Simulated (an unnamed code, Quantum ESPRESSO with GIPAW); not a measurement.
**KHF2: from the crystal structure to its NMR spectrum**

What would the 1H NMR spectrum of KHF2 look like, and which site gives which line?

Program: Quantum ESPRESSO with GIPAW 8.0dev (patched build). Level of theory: DFT, LDA, plane-wave PAW (pslibrary 1.0.0 recipes), scalar-relativistic, GIPAW; a patched development version of the program. Results are calculated unless marked as measured.

## 1. The starting structure

It takes space group I4/mcm (No. 140, tetragonal). The conventional cell has a = 5.670 Å, b = 5.670 Å, c = 6.810 Å, α = 90.00°, β = 90.00°, γ = 90.00°. Nearest to K lie 8 F at 2.77 Å. Nearest to F lie 1 H at 1.13 Å and 4 K at 2.77 Å. H has 2 F at 1.13 Å nearest. Farther neighbours and most contacts between anions are not listed.

The cell is an entry of the Crystallography Open Database; it need not be the form that is stable at ambient conditions.

A relaxation of the hydrogen atoms beforehand (unnamed code) moved none by more than 0.003 Å.

## 2. Ground state

First the ground state. The response equations take the occupied wavefunctions as exact, so conv_thr is set much tighter than for an energy. No empty states are asked for: the response is solved without them. The mesh has a spacing of 0.40 Å⁻¹ at most. The PAW files were made with ld1.x from the pslibrary 1.0.0 recipes, with GIPAW reconstruction switched on (the recipe of F slightly mended, as the packaged one fails to give a sound file).

scf.in reads:

```
&control
  calculation = 'scf'
  prefix = 'x'
  outdir = './tmp/'
  pseudo_dir = './'
/
&system
  ibrav = 0
  nat = 8
  ntyp = 3
  ecutwfc = 55
  ecutrho = 330
  nbnd = 24
/
&electrons
  conv_thr = 1.0d-10
  mixing_beta = 0.7
  electron_maxstep = 100
/
ATOMIC_SPECIES
  K 39.098 K.lda-spn-kjpaw_psl.1.0.0-gipaw.UPF
  F 18.998 F.lda-n-kjpaw_psl.1.0.0-gipaw.UPF
  H 1.008 H.lda-kjpaw_psl.1.0.0-gipaw.UPF
CELL_PARAMETERS angstrom
  -2.83500000 2.83500000 3.40500000
  2.83500000 -2.83500000 3.40500000
  2.83500000 2.83500000 -3.40500000
ATOMIC_POSITIONS crystal
  K 0.75000000 0.75000000 0.00000000
  K 0.25000000 0.25000000 0.00000000
  F 0.85920000 0.64080000 0.50000000
  F 0.35920000 0.85920000 0.21840000
  F 0.14080000 0.35920000 0.50000000
  F 0.64080000 0.14080000 0.78160000
  H 0.00000000 0.50000000 0.50000000
  H 0.50000000 0.00000000 0.50000000
K_POINTS automatic
  4 4 4 0 0 0
```

On the command line:

```sh
$ mpirun -np 4 pw.x -nk 4 -in scf.in > scf.out
```

Log:

```text
using ibrav=0 with symmetry is DISCOURAGED, use correct ibrav instead

     bravais-lattice index     =            0
     lattice parameter (alat)  =       9.9401  a.u.
     unit-cell volume          =     738.7200 (a.u.)^3
     number of atoms/cell      =            8
     number of atomic types    =            3
     number of electrons       =        48.00
     number of Kohn-Sham states=           24
     kinetic-energy cutoff     =      55.0000  Ry
     charge density cutoff     =     330.0000  Ry
     scf convergence threshold =      1.0E-10
     mixing beta               =       0.7000
     number of iterations used =            8  plain     mixing
     Exchange-correlation= SLA-PZ-NOGX-NOGC
                           (   1   1   0   0   0   0   0)
[...]
K                 9.00    39.09800     K ( 1.00)
     F                 7.00    18.99800     F ( 1.00)
     H                 1.00     1.00800     H ( 1.00)

     16 Sym. Ops., with inversion, found ( 8 have fractional translation)
[...]
number of k points=    13
[...]
Dense  grid:    74781 G-vectors     FFT dimensions: (  60,  60,  60)

     Smooth grid:    40755 G-vectors     FFT dimensions: (  48,  48,  48)

     Check: negative core charge=   -0.000003

     Initial potential from superposition of free atoms

     starting charge      47.9687, renormalised to      48.0000
     Starting wfcs are   34 randomized atomic wfcs

     Self-consistent Calculation

     iteration #  1     ecut=    55.00 Ry     beta= 0.70
     Davidson diagonalization with overlap
     ethr =  1.00E-02,  avg # of iterations =  2.0

     total energy              =    -455.47795766 Ry
     estimated scf accuracy    <       0.63034209 Ry

     iteration #  2     ecut=    55.00 Ry     beta= 0.70
     Davidson diagonalization with overlap
     ethr =  1.31E-03,  avg # of iterations =  3.0

     total energy              =    -455.65619908 Ry
     estimated scf accuracy    <       0.65529990 Ry

     iteration #  3     ecut=    55.00 Ry     beta= 0.70
     Davidson diagonalization with overlap
     ethr =  1.31E-03,  avg # of iterations =  2.0

     total energy              =    -455.78167916 Ry
     estimated scf accuracy    <       0.00333086 Ry

[...]
total energy              =    -455.78405906 Ry
[...]
iteration # 11     ecut=    55.00 Ry     beta= 0.70
     Davidson diagonalization with overlap
     ethr =  6.19E-12,  avg # of iterations =  3.0

     total energy              =    -455.78405906 Ry
     estimated scf accuracy    <          2.7E-10 Ry

     iteration # 12     ecut=    55.00 Ry     beta= 0.70
     Davidson diagonalization with overlap
     ethr =  5.63E-13,  avg # of iterations =  3.0

     End of self-consistent calculation
     [one-electron energies left out]

!    total energy              =    -455.78405906 Ry
     total all-electron energy =     -3200.238620 Ry
     estimated scf accuracy    <          5.1E-11 Ry

     The total energy is the sum of the following terms:
     one-electron contribution =    -141.13596909 Ry
     hartree contribution      =      94.72378727 Ry
     xc contribution           =     -61.38526067 Ry
     ewald contribution        =    -202.14731554 Ry
     one-center paw contrib.   =    -145.83930103 Ry

     convergence has been achieved in  12 iterations
[...]
JOB DONE.
```

Hardware: 4 MPI ranks of Arm Neoverse V2, shared host.

It converged in 12 cycles to an estimated accuracy of 5e-11 Ry, on 13 irreducible k-points.

## 3. Magnetic response

A uniform field breaks periodicity, so gipaw.x applies it as a wave of small q and takes the limit. It solves for the first-order states, builds the induced current and gets the field at each nucleus by Biot–Savart; the PAW spheres add what the smooth waves miss near the nuclei. pawproj makes the reconstruction use the PAW data sets' own projectors.

nmr.in reads:

```
&inputgipaw
  job = 'nmr'
  prefix = 'x'
  tmp_dir = './tmp/'
  restart_mode = 'from_scratch'
  verbosity = 'low'
  q_gipaw = 0.01
  spline_ps = .true.
  conv_threshold = 1.0d-14
  use_nmr_macroscopic_shape = .false.
  pawproj(1) = .true.
  pawproj(2) = .true.
  pawproj(3) = .true.
/
```

On the command line:

```sh
$ mpirun -np 4 gipaw.x -in nmr.in > nmr.out
```

Log:

```text
[banner, memory and clock lines left out]
[a note of our patched build left out]

     Parallelizing q-star over 1 images

     IMPORTANT: XC functional enforced from input :
     Exchange-correlation= PZ
                           (   1   1   0   0   0   0   0)
     Any further DFT definition will be discarded
     Please, verify this is what you really want

     Check: negative core charge=   -0.000003
[...]
projs nearly linearly dependent: l=0  n1,n2= 1, 2  s=  0.99585942
[...]
projs nearly linearly dependent: l=0  n1,n2= 1, 2  s=  0.99970451
[...]
alpha_pv=     50.3534 eV

     spline_ps is .false., expect some extrapolation errors

     q-space interpolation up to    66.00 Rydberg

     GIPAW job: nmr
     NMR macroscopic correction: no
[...]
Computing the magnetic susceptibility     isolve=0    ethr=  0.1000E-13
     Starting from scratch
     k-point #    1 of    13      pool #  1
[...]
End of magnetic susceptibility calculation

     f-sum rule (1st term):
           -43.8293         -0.0000         -0.0000
             0.0000        -43.8293         -0.0000
            -0.0000         -0.0000        -43.7934

     f-sum rule (2nd term):
            -1.6500         -0.0000         -0.0000
            -0.0000         -1.6500         -0.0000
            -0.0000         -0.0000         -1.6862

     f-sum rule (should be   -45.4673):
           -45.4793         -0.0000         -0.0000
             0.0000        -45.4793         -0.0000
            -0.0000         -0.0000        -45.4796

[... susceptibilities left out ...]
     Contributions to the NMR chemical shifts: -------------------------------

     Macroscopic shape contribution in ppm:                    0.00
             0.0000          0.0000          0.0000
             0.0000          0.0000          0.0000
             0.0000          0.0000          0.0000

     Core contribution in ppm:

     Atom  1  K   pos: (  0.000000  0.000000  0.970992)  core sigma:        1190.95
     Atom  2  K   pos: (  0.000000  0.000000  0.323664)  core sigma:        1190.95
     Atom  3  F   pos: (  0.151773  0.387192  0.647328)  core sigma:         304.88
     Atom  4  F   pos: (  0.387192 -0.151773  0.647328)  core sigma:         304.88
     Atom  5  F   pos: (  0.387192  0.151773  0.000000)  core sigma:         304.88
     Atom  6  F   pos: (  0.151773  0.690737  0.000000)  core sigma:         304.88
     Atom  7  H   pos: (  0.538965  0.000000  0.000000)  core sigma:           0.00
     Atom  8  H   pos: (  0.000000  0.538965  0.000000)  core sigma:           0.00

     Bare contribution in ppm:

     Atom  1  K   pos: (  0.000000  0.000000  0.970992)  bare sigma:         120.19
[...]
Atom  2  K   pos: (  0.000000  0.000000  0.323664)  bare sigma:         120.19
[...]
Atom  3  F   pos: (  0.151773  0.387192  0.647328)  bare sigma:          91.26
[...]
Atom  4  F   pos: (  0.387192 -0.151773  0.647328)  bare sigma:          91.26
[...]
Atom  5  F   pos: (  0.387192  0.151773  0.000000)  bare sigma:          91.26
[...]
Atom  6  F   pos: (  0.151773  0.690737  0.000000)  bare sigma:          91.26
[...]
Atom  7  H   pos: (  0.538965  0.000000  0.000000)  bare sigma:           5.02
[...]
Atom  8  H   pos: (  0.000000  0.538965  0.000000)  bare sigma:           5.02
[...]
Diamagnetic contribution in ppm:

     Atom  1  K   pos: (  0.000000  0.000000  0.970992)  dia sigma:          -2.72
[...]
Atom  2  K   pos: (  0.000000  0.000000  0.323664)  dia sigma:          -2.72
[...]
Atom  3  F   pos: (  0.151773  0.387192  0.647328)  dia sigma:          43.96
[...]
Atom  4  F   pos: (  0.387192 -0.151773  0.647328)  dia sigma:          43.96
[...]
Atom  5  F   pos: (  0.387192  0.151773  0.000000)  dia sigma:          43.96
[...]
Atom  6  F   pos: (  0.151773  0.690737  0.000000)  dia sigma:          43.96
[...]
Atom  7  H   pos: (  0.538965  0.000000  0.000000)  dia sigma:           0.71
[...]
Atom  8  H   pos: (  0.000000  0.538965  0.000000)  dia sigma:           0.71
[...]
Paramagnetic contribution in ppm:

     Atom  1  K   pos: (  0.000000  0.000000  0.970992)  para sigma:        -219.93
[...]
Atom  2  K   pos: (  0.000000  0.000000  0.323664)  para sigma:        -219.93
[...]
Atom  3  F   pos: (  0.151773  0.387192  0.647328)  para sigma:         171.70
[...]
Atom  4  F   pos: (  0.387192 -0.151773  0.647328)  para sigma:         171.70
[...]
Atom  5  F   pos: (  0.387192  0.151773  0.000000)  para sigma:         171.70
[...]
Atom  6  F   pos: (  0.151773  0.690737  0.000000)  para sigma:         171.70
[...]
Atom  7  H   pos: (  0.538965  0.000000  0.000000)  para sigma:           0.00
[...]
Atom  8  H   pos: (  0.000000  0.538965  0.000000)  para sigma:           0.00
[...]
Paramagnetic US occ-occ contribution in ppm:

     Atom  1  K   pos: (  0.000000  0.000000  0.970992)  para_oo sigma:          -1.16
[...]
Atom  2  K   pos: (  0.000000  0.000000  0.323664)  para_oo sigma:          -1.16
[...]
Atom  3  F   pos: (  0.151773  0.387192  0.647328)  para_oo sigma:          -0.68
[...]
Atom  4  F   pos: (  0.387192 -0.151773  0.647328)  para_oo sigma:          -0.68
[...]
Atom  5  F   pos: (  0.387192  0.151773  0.000000)  para_oo sigma:          -0.68
[...]
Atom  6  F   pos: (  0.151773  0.690737  0.000000)  para_oo sigma:          -0.68
[...]
Atom  7  H   pos: (  0.538965  0.000000  0.000000)  para_oo sigma:           0.00
[...]
Atom  8  H   pos: (  0.000000  0.538965  0.000000)  para_oo sigma:           0.00
[...]
Paramagnetic US L_R Q_R contribution in ppm:

     Atom  1  K   pos: (  0.000000  0.000000  0.970992)  para_lq sigma:          97.75
[...]
Atom  2  K   pos: (  0.000000  0.000000  0.323664)  para_lq sigma:          97.75
[...]
Atom  3  F   pos: (  0.151773  0.387192  0.647328)  para_lq sigma:        -313.82
[...]
Atom  4  F   pos: (  0.387192 -0.151773  0.647328)  para_lq sigma:        -313.82
[...]
Atom  5  F   pos: (  0.387192  0.151773  0.000000)  para_lq sigma:        -313.82
[...]
Atom  6  F   pos: (  0.151773  0.690737  0.000000)  para_lq sigma:        -313.82
[...]
Atom  7  H   pos: (  0.538965  0.000000  0.000000)  para_lq sigma:           0.00
[...]
Atom  8  H   pos: (  0.000000  0.538965  0.000000)  para_lq sigma:           0.00
[...]
Total NMR chemical shifts in ppm: ---------------------------------------
     (adopting the Simpson convention for anisotropy and asymmetry)-----------

     Atom  1  K   pos: (  0.000000  0.000000  0.970992)  Total sigma:        1185.08
          1179.5120         -0.0000         -0.0000
            -0.0000       1179.5120         -0.0000
            -0.0000         -0.0000       1196.2178

     K       1    anisotropy:     16.71    eta:    0.0000
[...]
Atom  2  K   pos: (  0.000000  0.000000  0.323664)  Total sigma:        1185.08
[... its tensor is left out ...]
     Atom  3  F   pos: (  0.151773  0.387192  0.647328)  Total sigma:         297.28
           313.2828        -35.4801         -0.0000
           -35.4801        313.2828          0.0000
            -0.0000          0.0000        265.2813

     F       3    anisotropy:     77.22    eta:    0.2432
[...]
Atom  4  F   pos: (  0.387192 -0.151773  0.647328)  Total sigma:         297.28
[... its tensor is left out ...]
     Atom  5  F   pos: (  0.387192  0.151773  0.000000)  Total sigma:         297.28
[... its tensor is left out ...]
     Atom  6  F   pos: (  0.151773  0.690737  0.000000)  Total sigma:         297.28
[... its tensor is left out ...]
     Atom  7  H   pos: (  0.538965  0.000000  0.000000)  Total sigma:           5.73
            14.1964        -23.6226         -0.0000
           -23.6226         14.1964          0.0000
             0.0000         -0.0000        -11.2160

     H       7    anisotropy:     48.14    eta:    0.0558
[...]
Atom  8  H   pos: (  0.000000  0.538965  0.000000)  Total sigma:           5.73
[... its tensor is left out ...]
```

The f-sum rule is met to 0.012 of 45.5 (0.03 %). Converged shieldings require that this miss be small, but a small miss does not prove them.

From the symmetric part of each tensor, with principal values σ11 ≤ σ22 ≤ σ33: σ_iso is their mean, the span is σ33 − σ11 and the skew 3(σ_iso − σ22)/span. (gipaw.x prints an anisotropy in another convention.)

```csv
site,atom no.,atoms in cell,σ_iso (ppm),span (ppm),skew
K,1,2,1185.1,16.7,1.00
F,3,4,297.3,83.5,0.70
H,7,2,5.73,49.04,0.93
```

The macroscopic shape term is switched off. For a spherical sample the valence susceptibility of this run would add about 8 ppm to every site, a rough estimate, since the susceptibility converges slowly and lacks part of the PAW terms. Differences within the crystal don't depend on it, but shieldings of different compounds can't be compared to better than a few ppm without it.

An axis of order three or more runs through K, so two principal values coincide and the skew is ±1. In this run the largest span is that of F (site symmetry m2m), with principal values 265.3, 277.8 and 348.8 ppm. On F the most shielded direction lies along its short bond to H: a field along the bond can't mix the bonding orbital with those across it, so the paramagnetic term is smallest there.

## 4. Electric field gradients

2H and 39K have a quadrupole moment, which couples to the field gradient and broadens the lines. The gradient is a property of the ground-state density and needs no response; it is taken from a second code that counts the whole PAW charge. C_Q = eQV_zz/h, with Q = 0.00285783 barn for 2H, 0.0603 barn for 39K.

This step: DFT, LDA, plane-wave PAW, default files (PAW set soft_2), scalar-relativistic, field gradients (unnamed code), on the same atoms.

input.yaml reads:

```yaml
crystal:
  lattice:
    - [-2.835, 2.835, 3.405]
    - [2.835, -2.835, 3.405]
    - [2.835, 2.835, -3.405]
  atoms:
    - { symbol: K, position: [0.75, 0.75, 0.0] }
    - { symbol: K, position: [0.25, 0.25, 0.0] }
    - { symbol: F, position: [0.8592, 0.6408, 0.5] }
    - { symbol: F, position: [0.3592, 0.8592, 0.2184] }
    - { symbol: F, position: [0.1408, 0.3592, 0.5] }
    - { symbol: F, position: [0.6408, 0.1408, 0.7816] }
    - { symbol: H, position: [0.0, 0.5, 0.5] }
    - { symbol: H, position: [0.5, 0.0, 0.5] }
kpoints:
  mp_grid: { grid: [4, 4, 4] }
scf:
  occupations: { method: fixed }
hamiltonian:
  xc: lda
output:
  forces: false
  stress: false
  efg: { quadrupole_moments_barn: { K: 0.0603, H: 0.00285783 } }
```

On the command line:

```sh
$ dft run input.yaml --threads 4 --pin off --max-ram 8192MiB --backend cpu --events-out ev --progress --plain --runs-dir out
```

Log:

```text
[... set-up, SCF cycles and energies left out ...]
--- PAW observables at the nuclei: V_zz in 10²¹ V/m², potentials from the cell's mean, atoms counted from 1 ---
  atom   1  K  V_zz =    +0.152219   η = 0.0000   by run symmetry: allowed   C_q = +0.2219 MHz
  atom   2  K  V_zz =    +0.152219   η = 0.0000   by run symmetry: allowed   C_q = +0.2219 MHz
  atom   3  F  V_zz =    +8.778474   η = 0.0372   by run symmetry: allowed
  atom   4  F  V_zz =    +8.778474   η = 0.0372   by run symmetry: allowed
  atom   5  F  V_zz =    +8.778474   η = 0.0372   by run symmetry: allowed
  atom   6  F  V_zz =    +8.778474   η = 0.0372   by run symmetry: allowed
  atom   7  H  V_zz =    +1.212907   η = 0.0179   by run symmetry: allowed   C_q = +0.0838 MHz
  atom   8  H  V_zz =    +1.212907   η = 0.0179   by run symmetry: allowed   C_q = +0.0838 MHz
[the lines on potentials at the nuclei are left out]
```

The job ended after 0.76 s (4 threads; peak memory 0.36 GiB; 2.2 s of CPU time).

(Part 1 of 2 ends here.)

[Banner, clock, file and message-heading lines were taken out of the pw.x and gipaw.x logs.]

[Logs are printed without paths, hosts, clocks, repeated set-up lines and the standing remarks that a program may print on its own settings, such as how far it seeks lower states.]

[Hosts, paths, dates, database ids (printed as entryN), source tags and the programs' standing remarks are cut or masked in the printed files.]

[Where no reference line passes its bar on scatter, no shift is given, so a measured shift of this compound may stand uncompared.]
